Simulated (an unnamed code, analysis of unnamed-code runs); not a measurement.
# V_S (site 2) in Li9S3N (Pm-3m), charge +1, part 2 of 2

Wanted: the geometry of V_S (site 2) at charge +1 in Li9S3N (Pm-3m), and the states that it brings. We take a cell of 52 host atoms with 1 S taken out.

unnamed code; plane-wave PAW DFT, PBEsol; relaxation and single points of a defect supercell at fixed charge in a uniform background.

So far: Starting point; Geometry, PBEsol.

### 3. Levels and charges at this geometry

Level of this step: plane-wave PAW DFT, PBEsol; single point of a charged defect supercell on the structure relaxed with PBEsol (unnamed code).

This run also reports how far each state near the gap is spread, and the spin density at the nuclei.

qp1_M1.point/input.yaml reads:

```yaml
crystal:
  checkpoint: "../qp1_M1.relax_smeared.run"
  host: checkpoint
total_charge: 1
basis:
  ecutwfc: 420
  xc_grid: 2
hamiltonian:
  xc: pbesol
kpoints:
  mp_grid: { grid: [1, 1, 1] }
magnetization:
  spin_polarized: true
  initial_magnetization: 1
  spin_locking: { lock_magnetization: hard }
scf:
  occupations: { method: fermi_dirac, width: 0.01 }
  max_iter: 80
output:
  forces: true
  eigenvalues: true
  charged_corrections:
    epsilon: 4.54
    static_epsilon: 11.18
    defect_position: [0.25, 0.25, 0.5]
  eigenstates: { localisation: true }
  populations: true
  efg: {}
  band_densities: [{ bands: [v1, v1] }, { bands: [c1, c1] }]
  write_density: true
  write_potential: true
  volumetric_format: npy
  elf: true
checkpoint:
  read: "../qp1_M1.relax_smeared.run"
  write: "../qp1_M1.point.run"
  compress: false
  write_wavefunctions: false
  write_every: 100000
```

On the command line:

```sh
dft run input.yaml --threads 4 --pin off --max-ram 7536MiB --backend cpu --events-out ev --progress --plain --runs-dir out
```

Numbers of over 12 decimals in the logs are rounded to 6 here.

What it wrote:

```text
[...]
crystal.checkpoint: the structure is that of <dir>, a `relax` run, at its step 4: its result, under pbesol at a charge of 1 e; 51 atoms read, 0 with a starting moment; crystal.structure_sha256 for this input is
[...]
Crystal: 51 atoms, lattice volume = 649.201 Å³
Basis set: ecut = 420 eV, 12695 PW (Γ), exchange–correlation on 128×128×128 points (8 copies of the dense FFT grid, shifted against one another)
Bands: 148, of which v1, the nominal top of the filled ones, is band 97 counted from 1 (96 counted from 0)
Symmetry: 1 space group operations
[...]
k-points: 1
[...]
Stability of the state it starts from, as read at its close in the collinear treatment: not read negative (Ritz values of 1 − χ₀K, real part plus size of imaginary part, from 1.1 to 2.0, by its mixing steps under no symmetry); [...]
Starting moments: Σ|m| = 1 μB on 51 of 51 sites; this step starts from the density that it was given
[...]
SCF iter   1: F=—  HF=-18610.740177 eV  |F-HF|=—  |Δ(HF+E_count)|=         —  Δρ=5.87e-7 (↑4.92e-7 ↓5.87e-7)  dr2=9.25e-9  dr2_m=7.54e-11  M=1.000 μB ∫|m|=1.111 μB  β_m=0.30  ethr=1.52e-11  ⟨swp⟩=4.5  Hψ=700  notcnv=0
[...]
SCF iter   2: F=-18610.740177 eV  HF=-18610.740177 eV  |F-HF|=1.38e-9  |Δ(HF+E_count)|=   1.14e-9  Δρ=4.34e-7 (↑3.52e-7 ↓4.34e-7)  dr2=4.69e-9  dr2_m=4.84e-11  M=1.000 μB ∫|m|=1.111 μB  ethr=4.79e-12  ⟨swp⟩=5.0  Hψ=978  notcnv=0
SCF 1 converged in 2 iterations: F = -18610.740177 eV  dr2 = 4.69e-9
[...]
SCF converged after 2 iterations
[...]
Magnetization: 1.0000 μB (97.0000 up, 96.0000 down)
Absolute magnetization: 1.1109 μB (∫|ρ↑−ρ↓|, with the PAW one-centre terms)
[...]
Per-site moments (μB) at R_I (Å): [(0.00866944, 0.830664), (0.00074183, 0.851078), (0.000742298, 0.851163), [... 48 left out ...]
Free energy (F): -18610.740177 eV
[...]
Internal energy: -18610.740177 eV  (E = F + TS)
E sigma→0 (E₀):  -18610.740177 eV
Fermi energy:    4.416997 (↑ 4.941162, ↓ 4.127050) eV
[...]
--- Forces (eV/Å), atoms counted from 1 ---
  atom   1  Li    -0.00033694     0.00020998    -0.00029845
  atom   2  Li    -0.00022522    -0.00035270     0.00049117
  [... 2 atoms left out ...]
  atom   5  Li     0.00046137     0.00028482     0.00034754
  [... 3 atoms left out ...]
  atom   9  Li     0.00005088    -0.00004303    -0.00064233
  [... 5 atoms left out ...]
  atom  15  Li     0.00005173    -0.00014872     0.00047180
  [... 2 atoms left out ...]
  atom  18  Li    -0.00016893     0.00015506     0.00049064
  [... 5 atoms left out ...]
  atom  24  Li    -0.00017416    -0.00022932     0.00016413
  atom  25  Li    -0.00007768    -0.00013110    -0.00212954
  [... 2 atoms left out ...]
  atom  28  Li    -0.00004790     0.00037925     0.00213433
  atom  29  Li     0.00012432    -0.00023753    -0.00032257
  [... 3 atoms left out ...]
  atom  33  Li     0.00001159     0.00004753    -0.00059713
  [... 18 atoms left out ...]
  max |Σ_I F_I| component: 2.63e-6 eV/Å
--- PAW observables at the nuclei: V_zz in 10²¹ V/m², potentials from the cell's mean, atoms counted from 1 ---
  atom   1  Li V_zz =    -0.346777   η = 0.4673   by run symmetry: allowed
            electrostatic potential = -165.687569 V   contact ρ = 93.125642 e/Å³   contact ρ_s (e/Å³): all electrons +0.038510, valence +0.036577
  [... 6 lines on atoms farther from the defect left out ...]
  atom   5  Li V_zz =    -0.346824   η = 0.4673   by run symmetry: allowed
[...]
atom   9  Li V_zz =    -0.346675   η = 0.4665   by run symmetry: allowed
[...]
atom  15  Li V_zz =    -0.346657   η = 0.4669   by run symmetry: allowed
[...]
atom  18  Li V_zz =    -0.346701   η = 0.4668   by run symmetry: allowed
[...]
atom  24  Li V_zz =    -0.346743   η = 0.4675   by run symmetry: allowed
[...]
atom  25  Li V_zz =    +0.012253   η = 0.0024   by run symmetry: allowed
[...]
atom  28  Li V_zz =    +0.012339   η = 0.0034   by run symmetry: allowed
[...]
atom  29  Li V_zz =    -0.346756   η = 0.4671   by run symmetry: allowed
[...]
atom  33  Li V_zz =    -0.346631   η = 0.4667   by run symmetry: allowed
[...]
--- Charged-cell corrections in eV (Makov–Payne, q = +1.000 e, ε = 4.540 of the electrons, 11.180 with the ions) ---
[...]
E_corr1          = +0.529021  (monopole, q²α_M/2εL)
  F Makov-Payne    = n/a  (the rows are of the electrons' constant alone; dft place-levels tells what screens the charge)
[...]
--- Band table (eV) ---
[...]
--- Löwdin populations: 51 sites ---
  site symbol       q [e]    m [muB]
     0     Li      2.3803     0.0543
     1     Li      2.3635     0.0012
  [... 2 atoms left out ...]
     4     Li      2.3803     0.0543
  [... 3 atoms left out ...]
     8     Li      2.3804     0.0546
  [... 5 atoms left out ...]
    14     Li      2.3804     0.0545
  [... 2 atoms left out ...]
    17     Li      2.3804     0.0545
  [... 5 atoms left out ...]
    23     Li      2.3803     0.0543
    24     Li      2.3697     0.0349
  [... 2 atoms left out ...]
    27     Li      2.3697     0.0349
    28     Li      2.3803     0.0544
  [... 3 atoms left out ...]
    32     Li      2.3804     0.0546
  [... 18 atoms left out ...]
  spilling = 0.017330 (of n_electrons = 193.000000)
--- Band densities, each state counted as filled ---
  window                                       electrons  max residual (eV)  cut levels
  bands: [v1, v1]                    1.000000 + 1.000000             4.1e-5           0
  bands: [c1, c1]                    1.000000 + 1.000000             6.8e-6           0
```

Elapsed: 8 s, on 4 threads of Intel Xeon Platinum 8488C (Sapphire Rapids), shared host; peak memory 0.94 GiB; 29 s of CPU time.

From eigenstates.tsv, first k-point; energies on the run's zero. The participation number counts the atoms that a state is spread over, of 51; bands count from 0.

```csv
spin,band,energy (eV),occupation,participation,largest share on,share
down,90,3.099,1.00,6.2,N48,0.28
down,91,3.159,1.00,11.9,N48,0.14
down,92,3.164,1.00,11.8,N48,0.14
down,93,3.327,1.00,12.5,N48,0.14
down,94,3.377,1.00,11.9,N49,0.17
down,95,3.377,1.00,11.9,N48,0.17
down,96,4.870,0.00,21.4,Li9,0.07
down,97,5.989,0.00,42.6,Li4,0.03
down,98,6.189,0.00,44.4,Li1,0.03
down,99,6.579,0.00,37.6,Li26,0.07
down,100,7.626,0.00,37.0,Li25,0.06
up,91,3.151,1.00,12.5,N48,0.14
up,92,3.160,1.00,11.9,N48,0.14
up,93,3.323,1.00,12.5,N48,0.14
up,94,3.376,1.00,11.9,N49,0.17
up,95,3.376,1.00,11.9,N48,0.17
up,96,3.964,1.00,17.8,Li9,0.08
up,97,5.918,0.00,42.7,Li4,0.03
up,98,6.011,0.00,45.1,Li1,0.03
up,99,6.511,0.00,35.7,Li26,0.07
up,100,7.071,0.00,14.6,Li25,0.14
up,101,7.215,0.00,17.3,Li1,0.09
```

Under PBEsol at the zone centre alone, the highest filled state is spin up, spread over 18 of 51 atoms, and the lowest empty one, 0.91 eV above it, is spin down, spread over 21 of 51 atoms.

Löwdin populations of the atoms near the centre, and their excess over far atoms of the same element, which can also hold differences between inequivalent host sites (the log counts sites from 0):

```
atom  distance from the centre (Å)  electrons  excess
Li15                          2.59      2.380   0.018
Li29                          2.59      2.380   0.017
Li24                          2.59      2.380   0.017
 Li9                          2.59      2.380   0.018
 Li5                          2.59      2.380   0.017
Li33                          2.59      2.380   0.018
Li18                          2.60      2.380   0.018
 Li1                          2.60      2.380   0.017
```

The atoms' spheres hold 0.11 of the 1 μB, none over 0.02 μB.

Isotropic hyperfine couplings from the contact spin densities (Fermi contact term with core polarisation, no dipolar part), the largest:

```csv
atom,isotope,distance from the centre (Å),contact spin density (e/Å³),A (MHz)
S37,33S,5.45,0.365,18.6
S38,33S,5.45,0.365,18.6
Li26,7Li,6.09,0.0398,10.2
Li27,7Li,6.10,0.0398,10.2
Li9,7Li,2.59,0.0387,10.0
Li33,7Li,2.59,0.0387,10.0
Li15,7Li,2.59,0.0386,9.9
Li18,7Li,2.60,0.0386,9.9
Li29,7Li,2.59,0.0385,9.9
Li1,7Li,2.60,0.0385,9.9
```

Spin density in the ab plane at fractional z = 0.500, through the centre, with atoms of Li and S and N within 0.45 Å of it.

Values in units of 1e-2 e/Å³, 13 rows by 16 columns, each cell a mean:
```
 0.1  0.2  0.2  0.1  0.4  0.2  0.0 -0.3 -0.5  0.0  0.1  0.0  0.0  0.0  0.1  0.3
 0.0  0.0  0.0  0.1  0.2  0.1  0.0 -0.1  0.0  0.1  0.1  0.0  0.0  0.0  0.1  0.0
 0.0  0.0  0.1  0.1  0.1  0.1  0.0  0.0  0.0  0.0  0.0  0.0  0.0  0.1  0.0  0.0
 0.0  0.0  0.1  0.1  0.1  0.1  0.0  0.0  0.0  0.0  0.0  0.0  0.0  0.0  0.0  0.0
 0.0  0.0  0.1  0.1  0.1  0.1  0.0  0.0  0.0  0.0  0.1  0.0  0.0  0.0  0.1  0.0
-0.3  0.0  0.1  0.4  0.1  0.1  0.1  0.0  0.2  0.1  0.0  0.0  0.0  0.1  0.1 -0.2
-0.7 -0.2  0.1  0.4  0.6  0.8  0.8  0.5  0.2  0.0  0.0  0.0  0.0  0.0 -0.1 -0.6
-0.2  0.2  0.9  1.6  2.0  2.1  1.8  1.2  0.4  0.0  0.0  0.0  0.0  0.0  0.0 -0.1
 0.2  1.0  2.0  2.6  2.9  2.8  2.3  1.3  0.4  0.0  0.1  0.1  0.1  0.1  0.1  0.2
 0.6  1.8  2.6  3.0  3.1  2.9  2.2  1.1  0.2  0.2  0.1  0.1  0.1  0.1  0.2  0.3
 0.9  2.0  2.7  3.0  2.9  2.4  1.6  0.5  0.3  0.2  0.1  0.1  0.1  0.1  0.0  0.1
 1.0  1.8  2.2  2.3  2.0  1.4  0.6  0.0 -0.1  0.0  0.0  0.0  0.0  0.0  0.0  0.2
 0.5  1.0  1.1  1.0  0.7  0.2  0.0 -0.5 -0.5 -0.2  0.0  0.0  0.0  0.0  0.0  0.1
```
Columns run along a (9.4 Å), rows up along b (9.4 Å). Atoms in or near the plane, at fractional coordinates: Li at (0.99, 0.28), Li at (0.50, 0.79), Li at (0.00, 0.72), Li at (0.51, 0.22), Li at (0.22, 0.51), Li at (0.71, 0.00), Li at (0.98, 0.98), Li at (0.52, 0.52), Li at (0.28, 0.99), Li at (0.78, 0.50), S at (0.75, 0.75), N at (0.00, 0.50), N at (0.50, 0.00).

ELF in the ab plane at fractional z = 0.500, through the centre, with atoms of Li and S and N within 0.45 Å of it. It is the smooth field of the valence electrons, not physical close to the nuclei.

Ten even steps from '_' (0.15 × 1e-1) to '@' (9.85 × 1e-1), each cell a mean:
```
@@..________%%@@++::##%%++++####..--@@**________**@@
..__________::--__==##%%%%%%##++..______::==::__::++
________________..++####**==::..__..==**####**--____
________________..====::..::..__::**%%%%%%%%%%**--__
__________________..____##@@**__++%%%%**++%%%%##--__
##==__________________::@@@@::::##%%**__..##%%**..::
@@**____________________::..__==%%%%++..++%%%%--..%%
++....::::__________________..++%%%%%%%%%%%%**....##
..==**++--____________________--##%%%%%%##++::______
##%%##**--__________..__________--****==..____::==**
####%%++..++%%::________::%%%%..__....__====__--##%%
..**%%--::@@@@--________##@@%%..______++@@%%..++%%==
==####::::%%++____..____==##::________##@@==::##%%++
%%##**::________::::..__________________..__==##%%%%
==----::....--++++++--..______..__________::++####**
::____..==**##%%%%##++::..________________..====::..
@@==__::**%%@@@@%%##++..____________________..__..%%
@@::__==##@@@@@@%%##--__::##**__________________==@@
..__::**%%@@@@@@%%++..__%%@@%%..________________..--
__..--**%%%%%%%%**--____++**....::::________________
__..--++**##**==--::..____..==**++--..______________
____..--==--..______==**####%%##**--__________..____
::____....____--::__==##%%**##%%**..--**..__________
@@--________++@@##..++%%==..**%%--::@@@@--______::@@
```
Columns run along a (9.4 Å), rows up along b (9.4 Å). Atoms in or near the plane, at fractional coordinates: Li at (0.99, 0.28), Li at (0.50, 0.79), Li at (0.00, 0.72), Li at (0.51, 0.22), Li at (0.22, 0.51), Li at (0.71, 0.00), Li at (0.98, 0.98), Li at (0.52, 0.52), Li at (0.28, 0.99), Li at (0.78, 0.50), S at (0.75, 0.75), N at (0.00, 0.50), N at (0.50, 0.00).

Electrostatic potential energy in the ab plane at fractional z = 0.500, through the centre, with atoms of Li and S and N within 0.45 Å of it. With pseudopotentials it is smooth inside the atoms' cores, unlike the true potential.

Values in eV, 13 rows by 16 columns, each cell a mean:
```
-13   4   5  -6 -22  -5   5 -20 -16   5  -5 -16  -2   4  -3 -24
  3   6   6   4   3   6   7   4  -1   3   4   3   0   2   3   1
 -5   2   6   7   7   7   4 -17 -26  -2   2 -20 -29 -15   4   2
-26  -2   6   7   7   7   3  -9  -6   4  -6 -31 -28  -7   3 -18
 -2   6   7   6   5   6   6   4   3   4   2  -6  -1   4   3  -5
-15   2   4 -12  -9   4   5  -2 -18  -8   4   4  -6  -6   5  -1
-32  -1  -5 -26 -10   4   3 -12 -25  -4   4  -5 -28 -13   4 -28
  0   6   3   0   4   6   5   2   2   5   6   2  -3   5   7  -3
-13   1   5   7   7   7   6   5   3   4   6   7   7   7   6  -7
-18   2   7   8   8   7   5  -5 -21  -6   5   7   7   6   0 -23
  3   6   7   8   7   6   4 -13 -19   1   7   7   7   6   4   1
  3   5   6   6   4   3   5   4   1   7   7   3   2   5   6   4
-16   1   5   0 -18 -12   5 -19 -32  -2  -1 -24 -13   4   2 -13
```
Columns run along a (9.4 Å; values clipped at the 3rd and 97th percentile), rows up along b (9.4 Å). Atoms in or near the plane, at fractional coordinates: Li at (0.99, 0.28), Li at (0.50, 0.79), Li at (0.00, 0.72), Li at (0.51, 0.22), Li at (0.22, 0.51), Li at (0.71, 0.00), Li at (0.98, 0.98), Li at (0.52, 0.52), Li at (0.28, 0.99), Li at (0.78, 0.50), S at (0.75, 0.75), N at (0.00, 0.50), N at (0.50, 0.00).

From the caveats of place-levels on the PBEsol run of this state at the zone centre alone, each cut to its opening words:

- charge +1 (1 μB): it parts from the run at its places by a charge that spreads by about 1.4 Å along one vector (1.3 Å or more is wide), by its potential at epsilon 4.54, taken [...]
- charge +1 (1 μB): its only k-point is the zone centre, where a defect's energies can be off by tenths of an eV or more
- charge +1 (1 μB): its alignment with the host at atomic sites is doubtful: the mean over the far sites moves by +0.0607 eV from their farther parts to their nearer, more than [...]

### 4. Outcome

| Item | Value |
| --- | --- |
| charge | +1 |
| total moment | 1.00 μB, locked in the input |
| energy gained in the first finished relaxation of this state as set up | 0.58 eV, from the randomly displaced start |
| largest displacement from the ideal sites | 0.21 Å |
| atoms nearest to the centre | Li 2.59, Li 2.59, Li 2.59, Li 2.59, Li 2.59, Li 2.59, Li 2.60, Li 2.60 Å |
| highest filled state at the first k-point | spin up, spread over 18 of 51 atoms |
| lowest empty state at the first k-point | 0.91 eV above it, spin down, spread over 21 of 51 atoms |

At charge +1 the cell relaxes by 0.58 eV from its start (a figure that depends in part on that start) in its first finished relaxation; after the last one (PBEsol) atoms stand up to 0.21 Å from the ideal sites; at the first k-point the highest filled state is spread over 18 of 51 atoms and the lowest empty one lies 0.91 eV above it. place-levels (PBEsol) holds charge +1 at 1 μB, and puts (+1/0) at 0.94 eV above the valence top, with a gap of 2.37 eV. The energy fell by 0.579 eV from the randomly displaced start; against the sites as typed, Li25 ends farthest off, by 0.21 Å, once the mean shift is taken out. Against a neutral run at the same places, place-levels reads the difference in charge as wide (1.37 Å where it is widest against the cell, wide from 1.34 Å); the carrier so read can be that of either run. Under PBEsol the spin or a carrier reads as spread out; as far as it is, those hyperfine couplings shrink as the cell grows and aren't those of a centre alone. What this leaves open: sampling at the zone centre alone can move energies of charged and open-shell states by tenths of an eV or more in cells of this size; PBEsol makes the gap too small and tends to spread out bound carriers.

[Logs are printed without paths, hosts, clocks, repeated set-up lines and the standing remarks that a program may print on its own settings, such as how far it seeks lower states.]

[Hosts, paths, dates, database ids (printed as entryN), source tags and the programs' standing remarks are cut or masked in the printed files.]

[A defect's name tells the site on which it was built; relaxed atoms can leave that site.]

[For some hosts the program warned that the k-mesh of the response run may be too coarse for force constants and the static dielectric constant; such warnings are not shown here.]
